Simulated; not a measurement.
# Charge state −1 of V_S in MgS (F-43m), part 2 of 2

Aim: the structure, spin and electronic states of V_S in MgS (F-43m) with charge −1. The model is a cell of 54 host atoms with 1 S taken out.

Plane-wave PAW DFT, r2SCAN and PBEsol; relaxation and single points of a defect supercell at fixed charge in a uniform background.

So far: Starting point; Relaxation, r2SCAN.

### 2. Relaxation, r2SCAN (continued)

Level of this step: plane-wave PAW DFT, r2SCAN; relaxation of all atoms of a defect supercell at fixed charge in a uniform background; PAW set soft_1.

The steps of the relaxation:

```csv
step,energy less that of the first step (eV),largest force component (eV/Å)
1,0.0000,0.7820
2,-0.7222,0.5122
3,-1.0024,0.2535
4,-1.0621,0.1862
5,-1.0594,0.2463
6,-1.1116,0.0862
7,-1.1186,0.0743
8,-1.0800,0.2810
9,-1.1246,0.0197
10,-1.1256,0.0074
```

Relaxation steps 5, 8 were tried and not accepted.

The atoms that moved most (Å, from the sites as typed, ahead of the random displacement, the mean shift of all atoms taken out):

| atom | dx | dy | dz | length |
| --- | --- | --- | --- | --- |
| Mg44 | 0.047 | -0.281 | -0.279 | 0.399 |
| Mg28 | -0.020 | -0.238 | 0.273 | 0.363 |
| Mg32 | -0.019 | 0.275 | -0.235 | 0.362 |
| Mg27 | -0.013 | 0.232 | 0.231 | 0.328 |
| S45 | -0.062 | -0.087 | -0.086 | 0.137 |
| S24 | 0.066 | -0.078 | 0.083 | 0.132 |
| S31 | 0.066 | 0.084 | -0.077 | 0.132 |
| S10 | -0.077 | 0.075 | 0.075 | 0.131 |

The largest force component ends at 0.0074 eV/Å, within the tolerance of 0.02 eV/Å. The energy fell by 1.13 eV, counted from the randomly displaced start.

Neighbours of the ideal centre at the end:

| atom | distance (Å) |
| --- | --- |
| Mg44 | 2.119 |
| Mg28 | 2.151 |
| Mg32 | 2.152 |
| Mg27 | 2.199 |
| S45 | 3.890 |
| S31 | 3.891 |
| S24 | 3.892 |
| S10 | 3.892 |

### 3. Single point on the relaxed structure

The relaxed structure is kept and the sampling changed to a 2×2×2 shifted mesh. This run also reports how far each state near the gap is spread, and the spin density at the nuclei.

The sampling is now a 2×2×2 shifted mesh.

Contents of qm1_M1.point/input.yaml:

```yaml
crystal:
  checkpoint: "../qm1_M1.relax.run"
  host: checkpoint
total_charge: -1
basis:
  ecutwfc: 500
  xc_grid: 2
hamiltonian:
  xc: r2scan
  pseudopotentials: { kind: paw, paw: { folder: soft_1 } }
kpoints:
  mp_grid: { grid: [2, 2, 2], shift: [0.5, 0.5, 0.5] }
magnetization:
  spin_polarized: true
  initial_magnetization: 1
  spin_locking: { lock_magnetization: hard }
scf:
  occupations: { method: fermi_dirac, width: 0.01 }
  max_iter: 80
output:
  forces: true
  eigenvalues: true
  charged_corrections:
    epsilon: 4.14
    static_epsilon: 6.73
    defect_position: [0.416667, 0.416667, 0.416667]
  eigenstates: { localisation: true }
  populations: true
  efg: {}
checkpoint:
  read: "../qm1_M1.relax.run"
  write: "../qm1_M1.point.run"
  compress: false
  write_wavefunctions: false
  write_every: 100000
```

The run is started by

```
$ dft run input.yaml --threads 4 --pin off --max-ram 15073MiB --backend cpu --events-out ev --progress --plain --runs-dir out
```

Numbers of over 12 decimals in the logs are rounded to 6 here.

Log:

```text
[...]
crystal.checkpoint: the structure is that of <dir>, a `relax` run, at its step 10: its result, under r2scan at a charge of -1 e; 53 atoms read, 0 with a starting moment; crystal.structure_sha256 for this input is
[...]
Crystal: 53 atoms, lattice volume = 1226.153 Å³
Basis set: ecut = 500 eV, 30923 PW (Γ), exchange–correlation on 180×180×180 points (8 copies of the dense FFT grid, shifted against one another)
Bands: 267, of which v1, the nominal top of the filled ones, is band 214 counted from 1 (213 counted from 0)
Symmetry: 1 space group operations
[...]
k-points: 4 of 8 (time reversal used)
[...]
Stability of the state it starts from, as read at its close in the collinear treatment: not read, because the mixer in use, unlike msr1, does not test its closes by its own steps (another_mixer); its run was given moments
Starting moments: Σ|m| = 1 μB on 53 of 53 sites; this step starts from the density that it was given
[...]
SCF iter  11: F=-75641.504421 eV  HF=-75641.504421 eV  |F-HF|=1.05e-8  |Δ(HF+E_count)|=   2.53e-9  Δρ=4.27e-7 (↑4.27e-7 ↓4.19e-7)  dr2=8.24e-9  dr2_τ=5.65e-11  dr2_m=2.86e-10  M=1.000 μB ∫|m|=1.256 μB  ethr=7.83e-12  ⟨swp⟩=4.6  Hψ=5230  notcnv=0
SCF 1 converged in 11 iterations: F = -75641.504421 eV  dr2 = 8.24e-9
[...]
this state was not tested for a lower state beside it, because the mixer in use, unlike msr1, does not test its closes by its own steps (another_mixer; see scf.mixing.algorithm and scf.lower_state_search)
SCF converged after 11 iterations
Magnetization: 1.0000 μB (214.0000 up, 213.0000 down)
Absolute magnetization: 1.2507 μB (∫|ρ↑−ρ↓|, with the PAW one-centre terms)
[...]
Per-site moments (μB) at R_I (Å): [(0.00023885, 1.010445), (0.00050497, 1.011595), (0.003847, 1.010797), [... 50 left out ...]
Free energy (F): -75641.504421 eV
[...]
Internal energy: -75641.504421 eV  (E = F + TS)
E sigma→0 (E₀):  -75641.504421 eV
Fermi energy:    6.598536 (↑ 6.616791, ↓ 5.693234) eV
[...]
--- Forces (eV/Å), atoms counted from 1 ---
  atom   1  Mg     0.01005547     0.01046861     0.00974884
  atom   2  S     -0.01024673     0.00277854     0.00260346
  [... 7 atoms left out ...]
  atom  10  S     -0.01918213    -0.00275620    -0.00303585
  [... 1 atom left out ...]
  atom  12  S      0.03470715     0.01611302    -0.00146621
  [... 3 atoms left out ...]
  atom  16  S      0.03852576    -0.00042643     0.01421999
  [... 7 atoms left out ...]
  atom  24  S      0.01586704    -0.00351890    -0.01677458
  [... 2 atoms left out ...]
  atom  27  Mg     0.05563142     0.05145861     0.05524470
  atom  28  Mg    -0.02603324    -0.06275295    -0.00163442
  [... 2 atoms left out ...]
  atom  31  S      0.01546284    -0.01517576    -0.00214857
  atom  32  Mg    -0.02803872    -0.00644990    -0.06968056
  [... 11 atoms left out ...]
  atom  44  Mg    -0.01358716    -0.01208078    -0.01698002
  atom  45  S      0.00823243    -0.00223811    -0.00045306
  [... 8 atoms left out ...]
  max |Σ_I F_I| component: 3.87e-3 eV/Å
--- PAW observables at the nuclei: V_zz in 10²¹ V/m², potentials from the cell's mean, atoms counted from 1 ---
  [... 18 lines on atoms farther from the defect left out ...]
  atom  10  S  V_zz =    +1.880039   η = 0.3585   by run symmetry: allowed
            electrostatic potential = -1630.155113 V   contact ρ = 19864.661697 e/Å³   contact ρ_s (e/Å³): all electrons -0.058990, valence -0.057521
  [... 2 lines on atoms farther from the defect left out ...]
  atom  12  S  V_zz =    -0.770363   η = 0.8417   by run symmetry: allowed
[...]
atom  16  S  V_zz =    -0.769969   η = 0.8435   by run symmetry: allowed
[...]
atom  24  S  V_zz =    +1.879170   η = 0.4156   by run symmetry: allowed
[...]
atom  27  Mg V_zz =    +0.759100   η = 0.6432   by run symmetry: allowed
[...]
atom  28  Mg V_zz =    +0.715721   η = 0.9378   by run symmetry: allowed
[...]
atom  31  S  V_zz =    +1.877029   η = 0.4157   by run symmetry: allowed
[...]
atom  32  Mg V_zz =    +0.718300   η = 0.9158   by run symmetry: allowed
[...]
atom  44  Mg V_zz =    -0.754251   η = 0.7669   by run symmetry: allowed
[...]
atom  45  S  V_zz =    +1.900633   η = 0.4127   by run symmetry: allowed
[...]
--- Charged-cell corrections in eV (Makov–Payne, q = -1.000 e, ε = 4.140 of the electrons, 6.730 with the ions) ---
[...]
E_corr1          = +0.469295  (monopole, q²α_M/2εL)
  F Makov-Payne    = n/a  (the rows are of the electrons' constant alone; dft place-levels tells what screens the charge)
[...]
--- Band table (eV; the first three rows and the last of 8) ---
[...]
[... further k-points left out ...]
--- Löwdin populations: 53 sites ---
  site symbol       q [e]    m [muB]
     0     Mg      8.5687     0.0002
     1      S      7.3251     0.0009
  [... 7 atoms left out ...]
     9      S      7.3266     0.0034
  [... 1 atom left out ...]
    11      S      7.3355     0.0154
  [... 3 atoms left out ...]
    15      S      7.3354     0.0154
  [... 7 atoms left out ...]
    23      S      7.3262     0.0022
  [... 2 atoms left out ...]
    26     Mg      8.8689     0.1268
    27     Mg      8.8753     0.1116
  [... 2 atoms left out ...]
    30      S      7.3262     0.0023
    31     Mg      8.8748     0.1118
  [... 11 atoms left out ...]
    43     Mg      8.8827     0.0980
    44      S      7.3255     0.0015
  [... 8 atoms left out ...]
  spilling = 0.008962 (of n_electrons = 427.000000)
```

Elapsed: 6.3 min, on 4 threads of Intel Xeon Platinum 8259CL at 2.50GHz (Skylake/Cascade Lake), shared host; peak memory 8.3 GiB.

Reading the cycles: dr2 is the Hartree energy of the density residual (eV), the measure of convergence; HF is the Harris–Foulkes estimate of the energy, which meets the free energy F at convergence.

Under r2SCAN at a 2×2×2 shifted mesh the largest force component on this structure is 0.07 eV/Å.

From eigenstates.tsv, first k-point; energies on the run's zero. The participation number counts the atoms that a state is spread over, of 53; bands count from 0.

| spin | band | energy (eV) | occupation | participation | largest share on | share |
| --- | --- | --- | --- | --- | --- | --- |
| down | 207 | 2.486 | 1.00 | 20.8 | S16 | 0.08 |
| down | 208 | 2.532 | 1.00 | 23.4 | S22 | 0.08 |
| down | 209 | 2.546 | 1.00 | 21.8 | S10 | 0.10 |
| down | 210 | 2.632 | 1.00 | 31.2 | S45 | 0.05 |
| down | 211 | 2.639 | 1.00 | 31.1 | S31 | 0.06 |
| down | 212 | 4.226 | 1.00 | 7.3 | Mg44 | 0.19 |
| down | 213 | 7.082 | 0.00 | 24.1 | Mg27 | 0.13 |
| down | 214 | 7.368 | 0.00 | 47.9 | Mg27 | 0.05 |
| down | 215 | 7.479 | 0.00 | 16.7 | Mg28 | 0.13 |
| down | 216 | 7.530 | 0.00 | 23.8 | Mg44 | 0.11 |
| down | 217 | 7.626 | 0.00 | 38.7 | Mg44 | 0.07 |
| up | 208 | 2.520 | 1.00 | 24.3 | S22 | 0.08 |
| up | 209 | 2.539 | 1.00 | 21.8 | S10 | 0.10 |
| up | 210 | 2.624 | 1.00 | 31.3 | S45 | 0.05 |
| up | 211 | 2.631 | 1.00 | 31.2 | S31 | 0.06 |
| up | 212 | 3.912 | 1.00 | 7.9 | Mg44 | 0.18 |
| up | 213 | 6.207 | 1.00 | 9.7 | Mg27 | 0.17 |
| up | 214 | 7.200 | 0.00 | 40.9 | Mg44 | 0.06 |
| up | 215 | 7.386 | 0.00 | 38.0 | Mg32 | 0.06 |
| up | 216 | 7.452 | 0.00 | 30.6 | Mg27 | 0.09 |
| up | 217 | 7.544 | 0.00 | 24.1 | Mg32 | 0.10 |
| up | 218 | 7.687 | 0.00 | 39.0 | Mg32 | 0.06 |

Under r2SCAN at the first k-point of a 2×2×2 shifted mesh, the highest filled state is spin up, spread over 10 of 53 atoms, and the lowest empty one, 0.88 eV above it, is spin down, spread over 24 of 53 atoms.

Valence electrons by atom (Löwdin), nearest atoms first, with the excess over far atoms of the same element, which can also hold differences between inequivalent host sites (the log counts sites from 0):

```csv
atom,distance from the centre (Å),electrons,excess
Mg44,2.12,8.883,0.314
Mg28,2.15,8.875,0.306
Mg32,2.15,8.875,0.306
Mg27,2.20,8.869,0.300
S45,3.89,7.325,0.000
S31,3.89,7.326,0.001
S24,3.89,7.326,0.001
S10,3.89,7.327,0.002
```

The largest moments in the atoms' spheres: Mg27 0.04, Mg28 0.04, Mg32 0.04, Mg44 0.04, S22 0.02, S26 0.02 μB.

Contact couplings A = (2/3) μ0 ge μB gN μN ρs / (2S h), for each element's most abundant magnetic isotope:

| atom | isotope | distance from the centre (Å) | contact spin density (e/Å³) | A (MHz) |
| --- | --- | --- | --- | --- |
| Mg27 | 25Mg | 2.20 | 1.25 | -50.8 |
| Mg32 | 25Mg | 2.15 | 1.11 | -45.2 |
| Mg28 | 25Mg | 2.15 | 1.11 | -45.2 |
| Mg44 | 25Mg | 2.12 | 0.982 | -39.8 |
| S26 | 33S | 4.04 | 0.503 | 25.6 |
| S22 | 33S | 4.04 | 0.502 | 25.6 |
| S29 | 33S | 4.03 | 0.502 | 25.5 |
| S33 | 33S | 4.03 | 0.501 | 25.5 |
| S39 | 33S | 4.01 | 0.458 | 23.3 |
| S43 | 33S | 4.01 | 0.456 | 23.2 |

### 4. Single point, PBEsol

PBEsol on the same structure is run to see how far the result rests on the functional, though not on the errors that semilocal functionals share; the sampling changes too, to one point at (¼, ¼, ¼), so differences hold both changes. This run also reports how far each state near the gap is spread, and the spin density at the nuclei.

The sampling is now one point at (¼, ¼, ¼).

Contents of qm1_M1.pbesol/input.yaml:

```yaml
crystal:
  checkpoint: "../qm1_M1.relax.run"
  host: checkpoint
total_charge: -1
basis:
  ecutwfc: 420
  xc_grid: 2
hamiltonian:
  xc: pbesol
  pseudopotentials: { kind: paw, paw: { folder: soft_1 }, xc_functional: pbe }
kpoints:
  mp_grid: { grid: [1, 1, 1], shift: [0.25, 0.25, 0.25] }
magnetization:
  spin_polarized: true
  initial_magnetization: 1
  spin_locking: { lock_magnetization: hard }
scf:
  occupations: { method: fermi_dirac, width: 0.01 }
  max_iter: 80
output:
  forces: true
  eigenvalues: true
  charged_corrections:
    epsilon: 4.14
    static_epsilon: 6.73
    defect_position: [0.416667, 0.416667, 0.416667]
  eigenstates: { localisation: true }
  populations: true
  efg: {}
checkpoint:
  write: "../qm1_M1.pbesol.run"
  compress: false
  write_wavefunctions: false
  write_every: 100000
```

Log:

```text
[...]
Crystal: 53 atoms, lattice volume = 1226.153 Å³
Basis set: ecut = 420 eV, 23973 PW (Γ), exchange–correlation on 162×162×162 points (8 copies of the dense FFT grid, shifted against one another)
Bands: 267, of which v1, the nominal top of the filled ones, is band 214 counted from 1 (213 counted from 0)
Symmetry: 1 space group operations
[...]
k-points: 1
[...]
Starting moments: Σ|m| = 1 μB on 53 of 53 sites
[...]
SCF iter   1: F=—  HF=-74699.290022 eV  |F-HF|=—  |Δ(HF+E_count)|=         —  Δρ=1.66e-2 (↑1.52e-2 ↓1.66e-2)  dr2=1.37e1  dr2_m=5.18e-2  M=1.000 μB ∫|m|=1.014 μB  β_m=0.30  ethr=3.10e-3  ⟨swp⟩=7.0  Hψ=2338  notcnv=0  defer=36
[...]
atom  45  S  V_zz =    +2.360817   η = 0.2139   by run symmetry: allowed
[...]
E_corr1          = +0.469295  (monopole, q²α_M/2εL)
[...]
--- Band table (eV) ---
[...]
--- Löwdin populations: 53 sites ---
  site symbol       q [e]    m [muB]
     0     Mg      8.6037     0.0014
     1      S      7.2863    -0.0001
  [... 7 atoms left out ...]
     9      S      7.2889     0.0074
  [... 1 atom left out ...]
    11      S      7.2891     0.0151
  [... 3 atoms left out ...]
    15      S      7.2891     0.0151
  [... 7 atoms left out ...]
    23      S      7.2786     0.0034
  [... 2 atoms left out ...]
    26     Mg      8.9371     0.1677
    27     Mg      8.9123     0.0944
  [... 2 atoms left out ...]
    30      S      7.2787     0.0035
    31     Mg      8.9120     0.0949
  [... 11 atoms left out ...]
    43     Mg      8.8875     0.0486
    44      S      7.2856     0.0007
  [... 8 atoms left out ...]
  spilling = 0.009157 (of n_electrons = 427.000000)
[key lines of the parts left out:]
SCF converged after 9 iterations
Magnetization: 1.0000 μB (214.0000 up, 213.0000 down)
Free energy (F): -74697.036901 eV
Fermi energy:    6.368993 (↑ 6.412382, ↓ 5.340977) eV
```

Elapsed: 49 s, on 4 threads; peak memory 3.3 GiB.

Under PBEsol at one point at (¼, ¼, ¼) the largest force component on this structure is 0.08 eV/Å.

Under PBEsol at one point at (¼, ¼, ¼), the highest filled state is spin up, spread over 12 of 53 atoms, and the lowest empty one, 0.43 eV above it, is spin down, spread over 34 of 53 atoms.

The largest moments in the atoms' spheres: Mg27 0.05, Mg32 0.03, Mg28 0.03, Mg44 0.02, S22 0.02, S26 0.02 μB.

Contact couplings A = (2/3) μ0 ge μB gN μN ρs / (2S h), for each element's most abundant magnetic isotope:

```csv
atom,isotope,distance from the centre (Å),contact spin density (e/Å³),A (MHz)
Mg27,25Mg,2.20,1.61,-65.4
S26,33S,4.04,0.755,38.4
S22,33S,4.04,0.755,38.4
S29,33S,4.03,0.752,38.3
S33,33S,4.03,0.751,38.2
```

From the caveats of place-levels on the r2SCAN run of this state at a 2×2×2 shifted mesh, each cut to its opening words:

- charge −1 (1 μB): flagged: stability check not made

### 5. Summary of results

- charge: −1
- total moment: 1.00 μB, locked in the input
- energy gained in the first finished relaxation of this state as set up: 1.13 eV, from the randomly displaced start
- largest displacement from the ideal sites (r2SCAN): 0.40 Å
- atoms nearest to the centre (r2SCAN): Mg 2.12, Mg 2.15, Mg 2.15, Mg 2.20, S 3.89, S 3.89, S 3.89, S 3.89 Å
- highest filled state at the first k-point (r2SCAN, 2×2×2 shifted mesh): spin up, spread over 10 of 53 atoms
- lowest empty state at the first k-point (r2SCAN, 2×2×2 shifted mesh): 0.88 eV above it, spin down, spread over 24 of 53 atoms
- largest contact hyperfine coupling (r2SCAN, 2×2×2 shifted mesh): -51 MHz (25Mg, Mg27)
- highest filled state at the first k-point (PBEsol, one point at (¼, ¼, ¼)): spin up, spread over 12 of 53 atoms
- lowest empty state at the first k-point (PBEsol, one point at (¼, ¼, ¼)): 0.43 eV above it, spin down, spread over 34 of 53 atoms

**Reading.** At charge −1 the cell relaxes by 1.13 eV from its start (a figure that depends in part on that start) in its first finished relaxation; after the last one (r2SCAN) atoms stand up to 0.40 Å from the ideal sites; at the first k-point (r2SCAN, 2×2×2 shifted mesh) the highest filled state is spread over 10 of 53 atoms and the lowest empty one lies 0.88 eV above it. place-levels (r2SCAN) holds charge −1 at 1 μB, and puts (0/−1) at 4.15 eV above the valence top, with a gap of 4.14 eV. The energy fell by 1.126 eV from the randomly displaced start; against the sites as typed, Mg44 ends farthest off, by 0.40 Å, once the mean shift is taken out. Against a neutral run at the same places, place-levels reads the difference in charge as narrow (1.23 Å where it is widest against the cell, wide from 1.70 Å); the carrier so read can be that of either run. Under PBEsol at one point at (¼, ¼, ¼), the place-levels run that reads this state adds a band-filling term of -0.20 eV, which it does where it finds carriers beyond a band edge of the host. Limits (r2SCAN results): r2SCAN makes the gap too small and tends to spread out bound carriers.

[Logs are printed without paths, hosts, clocks, repeated set-up lines and the standing remarks that a program may print on its own settings, such as how far it seeks lower states.]

[Hosts, paths, dates, database ids (printed as entryN), source tags and the programs' standing remarks are cut or masked in the printed files.]

[A defect's name tells the site on which it was built; relaxed atoms can leave that site.]

[For some hosts the program warned that the k-mesh of the response run may be too coarse for force constants and the static dielectric constant; such warnings are not shown here.]
